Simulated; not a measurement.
## How well the gap of CaSnO3 (R-3) can be computed

Aim: a best estimate of the quasiparticle gap of CaSnO3 (R-3), with each correction and its cost laid out.

Method: density functionals, hybrids, G0W0, plane waves, PAW.

### 1. The starting structure

Symmetry: R-3, No. 148, trigonal system. Conventional cell: a = 5.487 Å, b = 5.487 Å, c = 15.287 Å, α = 90.00°, β = 90.00°, γ = 120.00°. Ca has 6 O at 2.29 to 2.57 Å nearest. Nearest to Sn lie 6 O at 2.01 to 2.06 Å. Nearest to O lie 2 Sn at 2.01 to 2.06 Å and 2 Ca at 2.29 to 2.57 Å. Farther neighbours and most contacts between anions are not listed.

Coordinates:

```cif
data_structure
_symmetry_space_group_name_H-M 'P 1'
_symmetry_Int_Tables_number 1
_cell_length_a 6.0000
_cell_length_b 6.0000
_cell_length_c 6.0000
_cell_angle_alpha 54.420
_cell_angle_beta 54.420
_cell_angle_gamma 54.420
_cell_volume 132.86
loop_
_atom_site_label
_atom_site_type_symbol
_atom_site_fract_x
_atom_site_fract_y
_atom_site_fract_z
_atom_site_occupancy
Ca1 Ca 0.63300 0.63300 0.63300 1
Ca2 Ca 0.36700 0.36700 0.36700 1
Sn3 Sn 0.84470 0.84470 0.84470 1
Sn4 Sn 0.15530 0.15530 0.15530 1
O5 O 0.80000 0.04000 0.44700 1
O6 O 0.04000 0.44700 0.80000 1
O7 O 0.44700 0.80000 0.04000 1
O8 O 0.20000 0.96000 0.55300 1
O9 O 0.96000 0.55300 0.20000 1
O10 O 0.55300 0.20000 0.96000 1
```

The cell and positions come from the Crystallography Open Database and are kept as given unless a step says otherwise. The default PAW set here is soft_2. Its files were made with PBE.

### 2. LDA bands

Levels along a band path, at the cheap level, show where the edges lie and whether the meshes to come will hold them.

This step: DFT, LDA, plane waves, PAW.

Contents of input.yaml:

```yaml
crystal:
  lattice:
    - [2.7435189152, 1.5839713842, 5.0955018022]
    - [-2.7435189152, 1.5839713842, 5.0955018022]
    - [0.0, -3.1679427685, 5.0955018022]
  atoms:
    - { symbol: Ca, position: [0.633, 0.633, 0.633] }
    - { symbol: Ca, position: [0.367, 0.367, 0.367] }
    - { symbol: Sn, position: [0.8447, 0.8447, 0.8447] }
    - { symbol: Sn, position: [0.1553, 0.1553, 0.1553] }
    - { symbol: O, position: [0.8, 0.04, 0.447] }
    - { symbol: O, position: [0.04, 0.447, 0.8] }
    - { symbol: O, position: [0.447, 0.8, 0.04] }
    - { symbol: O, position: [0.2, 0.96, 0.553] }
    - { symbol: O, position: [0.96, 0.553, 0.2] }
    - { symbol: O, position: [0.553, 0.2, 0.96] }
kpoints:
  mp_grid: { grid: [6, 6, 6] }
  band_path:
    path:
      - [[0.0, 0.0, 0.0], [-0.5, -0.5, -0.5], [-0.5, -0.23108797, -0.76891203]]
      - [[-0.23108797, 0.23108797, -0.5], [0.0, 0.0, -0.5], [0.0, 0.0, 0.0], [0.0, 0.36554398, -0.36554398]]
      - [[-0.36554398, 0.0, -0.63445602], [-0.5, 0.0, -0.5], [0.0, 0.0, 0.0]]
    npoints: 10
hamiltonian:
  xc: lda
scf:
  occupations: { method: fermi_dirac, width: 0.02 }
  n_extra_bands: 7
output:
  eigenvalues: true
  write_density: true
  write_potential: true
  elf: true
  volumetric_format: npy
```

The run is started by

```sh
dft run input.yaml --threads 3 --pin off --max-ram 64512MiB --backend cuda --events-out ev --progress --plain --runs-dir out --devices 1 --max-vram 24GiB  # rebuilt from the run's record
```

Numbers of over 12 decimals in the logs are rounded to 6 here.

The log of the run:

```text
scf.n_extra_bands = 7 over 42 filled bands (N_el = 84.0): the run solves 49 bands
GPUs: using 1 of 1 available (devices: 1).
Engine: dft, x86_64-unknown-linux-gnu
Pseudopotentials: kind: paw
Pseudopotential: Ca, paw, valence charge 10, recommended cutoff 420 eV (normal), Ca.paw
Pseudopotential: Sn, paw, valence charge 14, recommended cutoff 420 eV (normal), Sn.paw
Pseudopotential: O, paw, valence charge 6, recommended cutoff 420 eV (normal), O.paw
Functional definition: SPW92
  exchange = slater_x
  correlation = pw_c
device memory: the entry about to start is reckoned to put 5.1 GiB on a device that reports 59.7 GiB free (of which the cap on the GPU budget leaves the run 24.0 GiB)
GPU FFT provider: cuFFT
GPU libraries: cuBLAS 13.8.2, cuFFT 12.4.0, cuSOLVER 12.3.4
Crystal: 10 atoms, lattice volume = 132.860 Å³
Basis set: ecut = 420 eV, 2579 PW (Γ)
Bands: 49, of which v1, the nominal top of the filled ones, is band 42 counted from 1 (41 counted from 0)
Symmetry: 6 space group operations
Space group: R-3 (ITA 148), of the structure as read, at distance tolerance 5.1e-5 Å
k-points: 40 of 216
Non-local potential: Ca, projectors of the file, l = 0: 3, l = 1: 2, l = 2: 2
Non-local potential: Sn, projectors of the file, l = 0: 2, l = 1: 2, l = 2: 2, l = 3: 2
Non-local potential: O, projectors of the file, l = 0: 2, l = 1: 2, l = 2: 1
PAW form: soft (Blöchl's): semilocal exchange-correlation on the pseudo side does not see the compensation charge
PAW frozen core: Ca, regenerated for the run's functional, and the local potential with it (the file was generated under x = pbe(κ = 0.804, μ = 0.219515), c = pbe(β = 0.066725))
PAW frozen core: Sn, regenerated for the run's functional, and the local potential with it (the file was generated under x = pbe(κ = 0.804, μ = 0.219515), c = pbe(β = 0.066725))
PAW frozen core: O, regenerated for the run's functional, and the local potential with it (the file was generated under x = pbe(κ = 0.804, μ = 0.219515), c = pbe(β = 0.066725))
PAW one-centre angular grid: Ca, 110 points (default); XC on 64 Gauss nodes
PAW one-centre angular grid: Sn, 590 points (default); XC on 64 Gauss nodes
PAW one-centre angular grid: O, 110 points (default); XC on 64 Gauss nodes
Initial density: superposition of atomic densities (neutral atoms: chi_scale 0, normalization atom), corrected by the library's trained network
Initial wavefunctions: pseudopotential atomic-orbital guess
GPU buffer pool allocated for 91125 grid points (all kernels)
GPU transforms: local potential and band sums: pruned to the plane-wave sphere, on 45×45×45
Functional: x = slater, c = lda
SCF iter   1: F=—  HF=-18643.986835 eV  |F-HF|=—  |Δ(HF+E_count)|=         —  Δρ=1.64e-2  dr2=3.12e-1  ethr=1.77e-3  ⟨swp⟩=10.8  Hψ=9974  notcnv=0
preconditioner: auto → Resta (q_TF=auto, 2.528 Å⁻¹)  ε∞=3.8  [insulator: Δε(μ)=3.087 eV  Ē_g=17.227 eV  σ=0.020 eV  W_gap=1.00  n_scr=34 (ndim 8)  ℏωp=28.8 eV  f_vac=0.048  D(μ)=0.00/eV (n_scr^D=0)  ε∞_Penn≈3.8]
SCF iter   2: F=—  HF=-18643.903363 eV  |F-HF|=—  |Δ(HF+E_count)|=   8.35e-2  Δρ=4.85e-3  dr2=1.23e-2  ethr=3.71e-4  ⟨swp⟩=2.0  Hψ=3199  notcnv=0  defer=100
SCF iter   3: F=—  HF=-18643.899657 eV  |F-HF|=—  |Δ(HF+E_count)|=   3.71e-3  Δρ=2.07e-3  dr2=3.48e-3  ethr=1.47e-5  ⟨swp⟩=2.4  Hψ=3463  notcnv=0  defer=100
SCF iter   4: F=—  HF=-18643.898721 eV  |F-HF|=—  |Δ(HF+E_count)|=   9.36e-4  Δρ=7.59e-4  dr2=5.49e-4  ethr=4.14e-6  ⟨swp⟩=1.8  Hψ=1923  notcnv=0  defer=100
SCF iter   5: F=—  HF=-18643.898480 eV  |F-HF|=—  |Δ(HF+E_count)|=   2.41e-4  Δρ=1.22e-4  dr2=1.98e-5  ethr=6.54e-7  ⟨swp⟩=3.0  Hψ=3687  notcnv=0  defer=100
SCF iter   6: F=—  HF=-18643.898722 eV  |F-HF|=—  |Δ(HF+E_count)|=   2.42e-4  Δρ=1.50e-5  dr2=4.87e-7  ethr=2.36e-8  ⟨swp⟩=2.0  Hψ=3597  notcnv=0  defer=100
SCF iter   7: F=-18643.898722 eV  HF=-18643.898722 eV  |F-HF|=1.28e-9  |Δ(HF+E_count)|=   3.99e-8  Δρ=2.99e-6  dr2=1.53e-8  ethr=1.19e-10  ⟨swp⟩=10.2  Hψ=6423  notcnv=0
SCF 1 converged in 7 iterations: F = -18643.898722 eV  dr2 = 1.53e-8
[...]
device memory: the entry about to start is reckoned to put 7.1 GiB on a device that reports 59.7 GiB free (of which the cap on the GPU budget leaves the run 24.0 GiB)
NSCF: frozen V_eff on 73 k-points, pencils in batches of 32, up to order 216
SCF converged after 7 iterations
Free energy (F): -18643.898722 eV
Harris-Foulkes:  -18643.898722 eV  (|F-HF|=1.28e-9)
Internal energy: -18643.898722 eV  (E = F + TS)
E sigma→0 (E₀):  -18643.898722 eV
Fermi energy:    9.026204 eV
--- Per-component energies (eV) ---
  E_band       = -392.554414
  E_kinetic    = 1992.326753
  E_local      = -5371.672074  (includes V_loc(G=0)·N_el)
  E_nonlocal   = 384.641638
  E_hartree    = 2399.589664
  E_xc         = -1462.601938
  E_vxc        = -1097.519410  (∫ρ·V_xc dr)
  E_paw        = -10529.072969  (= ΣΔE_a)
  E_vpaw       = -1099.529883  (= ΣTr[D̂ρ^β])
  E_aug_tail   = 0.014891  (compensation charges beyond the density's cutoff)
  E_ewald      = -6059.122345
  E_core_change = 1.997657  (= ΣΔE_core)
  E_smearing   = -0.000000  (= −TS)
  E_closure    = 0.000000  (closes the sum)
  Σ components = -18643.898722   (vs F -18643.898722, Δ=0.00e0)
--- Band table (eV; the first three rows and the last of 40) ---
  k-point 0: bands = [... 38 lower, 6.9839, 7.0036, 7.0333, 7.0333, 10.6192, 13.8417, 14.0751, 14.0751, ... 3 higher]
  k-point 1: bands = [... 38 lower, 6.9316, 6.9994, 7.1097, 7.2013, 11.1452, 13.6897, 13.8770, 13.9555, ... 3 higher]
  k-point 2: bands = [... 38 lower, 6.9971, 7.0966, 7.1422, 7.2316, 12.1968, 13.5273, 13.7149, 13.8905, ... 3 higher]
  k-point 39: bands = [... 38 lower, 7.1450, 7.1450, 7.1511, 7.1511, 12.0187, 13.7406, 14.2604, 14.2604, ... 3 higher]
```

The job ended after 2.4 s (1 × NVIDIA H100 80GB HBM3 (shared by 3 runs) with 3 threads of AMD EPYC 7R13 (Zen 3), shared host; peak memory 1 GiB).

This step gave:

| Item | Value |
| --- | --- |
| filled bands | 42 |
| gap | 3.240 eV |
| valence top at | k = (0.167, 0.333, -0.167) |
| conduction bottom at | Γ |
| least direct gap | 3.586 eV |

The gap is indirect, with the least direct gap 0.35 eV higher.

The electronic bands at the labelled points (eV, zero at the top of the highest nominally filled band):

| point | band 39 | band 40 | band 41 | band 42 | band 43 | band 44 | band 45 | band 46 |
| --- | --- | --- | --- | --- | --- | --- | --- | --- |
| Γ | -0.40 | -0.38 | -0.35 | -0.35 | 3.24 | 6.46 | 6.70 | 6.70 |
| halfway | -0.35 | -0.35 | -0.24 | -0.24 | 3.90 | 6.37 | 6.75 | 6.75 |
| T | -0.23 | -0.23 | -0.23 | -0.23 | 4.64 | 6.36 | 6.88 | 6.88 |
| halfway | -0.44 | -0.30 | -0.10 | -0.08 | 5.00 | 6.32 | 6.61 | 6.76 |
| H2 | -0.36 | -0.30 | -0.26 | -0.12 | 5.62 | 5.91 | 6.26 | 6.51 |
| jump to H0 | -0.36 | -0.30 | -0.26 | -0.12 | 5.62 | 5.91 | 6.26 | 6.51 |
| halfway | -0.39 | -0.31 | -0.15 | -0.09 | 5.53 | 6.06 | 6.26 | 6.45 |
| L | -0.36 | -0.25 | -0.23 | -0.21 | 5.52 | 6.03 | 6.47 | 6.49 |
| halfway | -0.41 | -0.33 | -0.25 | -0.14 | 4.28 | 6.21 | 6.40 | 6.52 |
| Γ | -0.40 | -0.38 | -0.35 | -0.35 | 3.24 | 6.46 | 6.70 | 6.70 |
| halfway | -0.35 | -0.28 | -0.19 | -0.08 | 4.61 | 6.07 | 6.44 | 6.51 |
| S0 | -0.37 | -0.31 | -0.28 | -0.10 | 5.66 | 5.90 | 6.11 | 6.56 |
| jump to S2 | -0.37 | -0.31 | -0.28 | -0.10 | 5.66 | 5.90 | 6.11 | 6.56 |
| halfway | -0.42 | -0.40 | -0.26 | -0.17 | 5.60 | 5.76 | 6.19 | 6.62 |
| F | -0.48 | -0.42 | -0.26 | -0.22 | 5.52 | 5.73 | 6.43 | 6.47 |
| halfway | -0.48 | -0.41 | -0.19 | -0.04 | 4.37 | 6.05 | 6.51 | 6.73 |
| Γ | -0.40 | -0.38 | -0.35 | -0.35 | 3.24 | 6.46 | 6.70 | 6.70 |

ELF in the ac plane of the conventional cell at fractional y = 0.000, with atoms of Ca and Sn and O within 0.2 Å of it. It is the smooth field of the valence electrons, not physical close to the nuclei.

Ten even steps from '0' (0.01) to '9' (0.84), each cell a mean:
```
001466410000000
115899961000111
124888961001121
002367521111210
112100014787521
111100038978841
000000015899720
762000001343247
996146642000499
983498896200279
312797795100002
001467632111000
000001146887300
530000488689424
996000379995279
997100023431399
532465300000025
026989840000000
126978951000111
012576411111120
012110026886310
221100059989622
000000037998621
000000001343100
```
Columns run along a (5.5 Å), rows up along c (15.3 Å), edges of the conventional cell, whose origin can differ from the input's. Atoms in or near the plane, at fractional coordinates: Ca at (0.00, 0.37), Ca at (0.00, 0.63), Sn at (0.00, 0.16), Sn at (0.00, 0.84), O at (0.32, 0.24), O at (0.39, 0.57), O at (0.68, 0.76), O at (0.61, 0.43).

Valence density in the ac plane of the conventional cell at fractional y = 0.000, with atoms of Ca and Sn and O within 0.2 Å of it. It is the smooth field of the valence electrons, not physical close to the nuclei.

Ten steps, logarithmic in the rise over the least value, from '0' (0 e/Å³) to '9' (13 e/Å³), each cell a mean:
```
000122110000000
112466520000011
653577521001246
984333211111369
763110012455457
221100013687532
111000012465321
542000000111135
874112210000368
753357752000246
211368752100011
000124432110000
000001134542100
321000247874223
763100135653357
864100001111257
432222100000023
113576410000111
334687420001123
874343211111258
974210012454469
532100024786434
000000013554210
000000001111000
```
Columns run along a (5.5 Å), rows up along c (15.3 Å), edges of the conventional cell, whose origin can differ from the input's. Atoms in or near the plane, at fractional coordinates: Ca at (0.00, 0.37), Ca at (0.00, 0.63), Sn at (0.00, 0.16), Sn at (0.00, 0.84), O at (0.32, 0.24), O at (0.39, 0.57), O at (0.68, 0.76), O at (0.61, 0.43).

### 3. LDA+SOC

Spin-orbit coupling can split or shift the edges; a non-collinear run measures by how much.

This step: DFT, LDA with spin-orbit coupling, plane waves, PAW.

input.yaml, the sections that differ from step 2:

```yaml
kpoints:
  mp_grid: { grid: [6, 6, 6] }
  band_path:
    path:
      - [0.0, 0.0, 0.0]
      - [-0.5, -0.5, -0.5]
      - [-0.5, -0.23108797, -0.76891203]
      - [-0.23108797, 0.23108797, -0.5]
      - [0.0, 0.0, -0.5]
      - [0.0, 0.36554398, -0.36554398]
      - [-0.36554398, 0.0, -0.63445602]
      - [-0.5, 0.0, -0.5]
      - [0.1666666667, 0.3333333333, -0.1666666667]
    npoints: 1
scf:
  occupations: { method: fixed }
  n_extra_bands: 14
magnetization:
  noncollinear: true
  spin_orbit: true
output:
  eigenvalues: true
# crystal, hamiltonian: as in step 2
```

The log of the run:

```text
[...]
GPUs: using 1 of 1 available (devices: 1).
[...]
non-collinear run that drives no moment, with spin-orbit: no starting moment large enough to seed its density (crystal.atoms[].spin), no starting occupations that ask for one, no magnetisation constraint and no magnetic field, so the semilocal B_xc is pinned to zero
[...]
GPU FFT provider: cuFFT
[...]
k-point 0: bands = [... 80 lower, 7.0321, 7.0321, 7.0388, 7.0388, 10.6213, 10.6213, 13.8405, 13.8405, ... 10 higher]
  k-point 1: bands = [... 80 lower, 7.1090, 7.1090, 7.2014, 7.2014, 11.1469, 11.1469, 13.6881, 13.6881, ... 10 higher]
  k-point 2: bands = [... 80 lower, 7.1414, 7.1414, 7.2314, 7.2314, 12.1983, 12.1983, 13.5259, 13.5259, ... 10 higher]
  k-point 39: bands = [... 80 lower, 7.1455, 7.1455, 7.1559, 7.1559, 12.0218, 12.0218, 13.7262, 13.7262, ... 10 higher]
[key lines of the parts left out:]
SCF converged after 9 iterations
Magnetization: |M| = 0.0000 μB,  M = (+0.0000, +0.0000, +0.0000) μB
Free energy (F): -18648.055798 eV
Fermi energy:    7.378246 eV
```

The job ended after 6.8 s (1 × NVIDIA H100 80GB HBM3 (shared by 3 runs) with 3 threads; peak memory 1.1 GiB).

This step gave:

- gap: 3.243 eV
- valence top at: k = (0.167, 0.333, -0.167)
- conduction bottom at: Γ
- least direct gap: 3.583 eV

The gap is that of LDA.

### 4. HSE06

HSE06 mixes in a quarter of exact exchange at short range. Exchange couples all pairs of k points, which makes a full band path dear, so levels are read on the mesh and at chosen points.

This step: DFT, HSE06, plane waves, PAW.

input.yaml: that of step 3 with these lines changed.

```diff
@@ -17,3 +17,3 @@
 kpoints:
-  mp_grid: { grid: [6, 6, 6] }
+  mp_grid: { grid: [4, 4, 4] }
   band_path:
@@ -31,10 +31,11 @@
 hamiltonian:
-  xc: lda
+  xc: hse06
 scf:
   occupations: { method: fixed }
-  n_extra_bands: 14
-magnetization:
-  noncollinear: true
-  spin_orbit: true
+  n_extra_bands: 7
 output:
   eigenvalues: true
+  write_density: true
+  write_potential: true
+  elf: true
+  volumetric_format: npy
```

The log of the run:

```text
[...]
GPUs: using 1 of 1 available (devices: 1).
[...]
davidson cushion auto → on  (no smearing: the cushion is to keep the highest requested band from converging to the state above it; pin scf.eigensolver.cushion to override)
[...]
GPU FFT provider: cuFFT
GPU libraries: cuBLAS 13.8.2, cuFFT 12.4.0, cuSOLVER 12.3.4
Crystal: 10 atoms, lattice volume = 132.860 Å³
Basis set: ecut = 420 eV, 2579 PW (Γ)
[...]
Fermi energy:    6.584071 eV
[...]
--- Band table (eV; the first three rows and the last of 14) ---
  k-point 0: bands = [... 38 lower, 6.2279, 6.2379, 6.2915, 6.2915, 11.6223, 15.1801, 15.4512, 15.4512, ... 3 higher]
  k-point 1: bands = [... 38 lower, 6.2380, 6.2739, 6.3731, 6.5108, 12.6948, 14.8961, 15.1313, 15.2706, ... 3 higher]
  k-point 2: bands = [... 38 lower, 6.3185, 6.3497, 6.3691, 6.3711, 14.1140, 14.7260, 15.1608, 15.2088, ... 3 higher]
  k-point 13: bands = [... 38 lower, 6.3972, 6.3972, 6.3981, 6.3981, 13.1335, 14.8588, 15.6715, 15.6715, ... 3 higher]
[key lines of the parts left out:]
Free energy (F): -19102.717603 eV
```

The job ended after 36 s (1 × NVIDIA H100 80GB HBM3 (shared by 3 runs) with 3 threads; peak memory 1.6 GiB).

Numbers from this step:

| Property | Result |
| --- | --- |
| gap | 5.028 eV |
| valence top at | k = (0.167, 0.333, -0.167) |
| conduction bottom at | Γ |
| least direct gap | 5.331 eV |

The gap stands +1.79 eV against LDA.

### 5. PBE0

PBE0 keeps its quarter of exact exchange at all distances, which suits crystals with ε∞ near 4 best.

This step: DFT, PBE0, plane waves, PAW.

input.yaml: that of step 4 with these lines changed.

```diff
@@ -31,3 +31,3 @@
 hamiltonian:
-  xc: hse06
+  xc: pbe0
 scf:
@@ -37,5 +37 @@
   eigenvalues: true
-  write_density: true
-  write_potential: true
-  elf: true
-  volumetric_format: npy
```

The log of the run:

```text
[...]
GPUs: using 1 of 1 available (devices: 1).
[...]
GPU FFT provider: cuFFT
GPU libraries: cuBLAS 13.8.2, cuFFT 12.4.0, cuSOLVER 12.3.4
Crystal: 10 atoms, lattice volume = 132.860 Å³
Basis set: ecut = 420 eV, 2579 PW (Γ)
Bands: 49, of which v1, the nominal top of the filled ones, is band 42 counted from 1 (41 counted from 0)
Symmetry: 6 space group operations
[...]
k-points: 14 of 64
[...]
Fermi energy:    6.183243 eV
[...]
--- Band table (eV; the first three rows and the last of 14) ---
  k-point 0: bands = [... 38 lower, 5.8265, 5.8394, 5.8910, 5.8910, 11.9507, 15.5521, 15.8292, 15.8292, ... 3 higher]
  k-point 1: bands = [... 38 lower, 5.8371, 5.8705, 5.9710, 6.1112, 13.0416, 15.2623, 15.5054, 15.6464, ... 3 higher]
  k-point 2: bands = [... 38 lower, 5.9174, 5.9467, 5.9654, 5.9673, 14.4811, 15.0937, 15.5276, 15.5860, ... 3 higher]
  k-point 13: bands = [... 38 lower, 5.9928, 5.9928, 5.9996, 5.9996, 13.4922, 15.2148, 16.0530, 16.0531, ... 3 higher]
[key lines of the parts left out:]
Free energy (F): -19102.264614 eV
```

Run time: 57 s. Hardware: 1 × NVIDIA H100 80GB HBM3 (shared by 3 runs) with 3 threads; peak memory 1.6 GiB; 87 s of CPU time.

This step gave:

| Property | Result |
| --- | --- |
| gap | 5.757 eV |
| valence top at | k = (0.167, 0.333, -0.167) |
| conduction bottom at | Γ |
| least direct gap | 6.060 eV |

The gap stands +2.52 eV against LDA.

(Part 1 of 3 ends here.)

[Paths, hosts, dates, memory and timing lines, banners, echoed tables and standing remarks are left out of the program output.]

[Logs are printed without paths, hosts, clocks, repeated set-up lines and the standing remarks that a program may print on its own settings, such as how far it seeks lower states.]

[Runs of the session that timed out or met a known fault of the program may be left out.]

[Cells called generated may have been cut or substituted from an entry of the Crystallography Open Database or the Materials Project.]

[Hosts, paths, dates, database ids (printed as entryN), source tags and the programs' standing remarks are cut or masked in the printed files.]
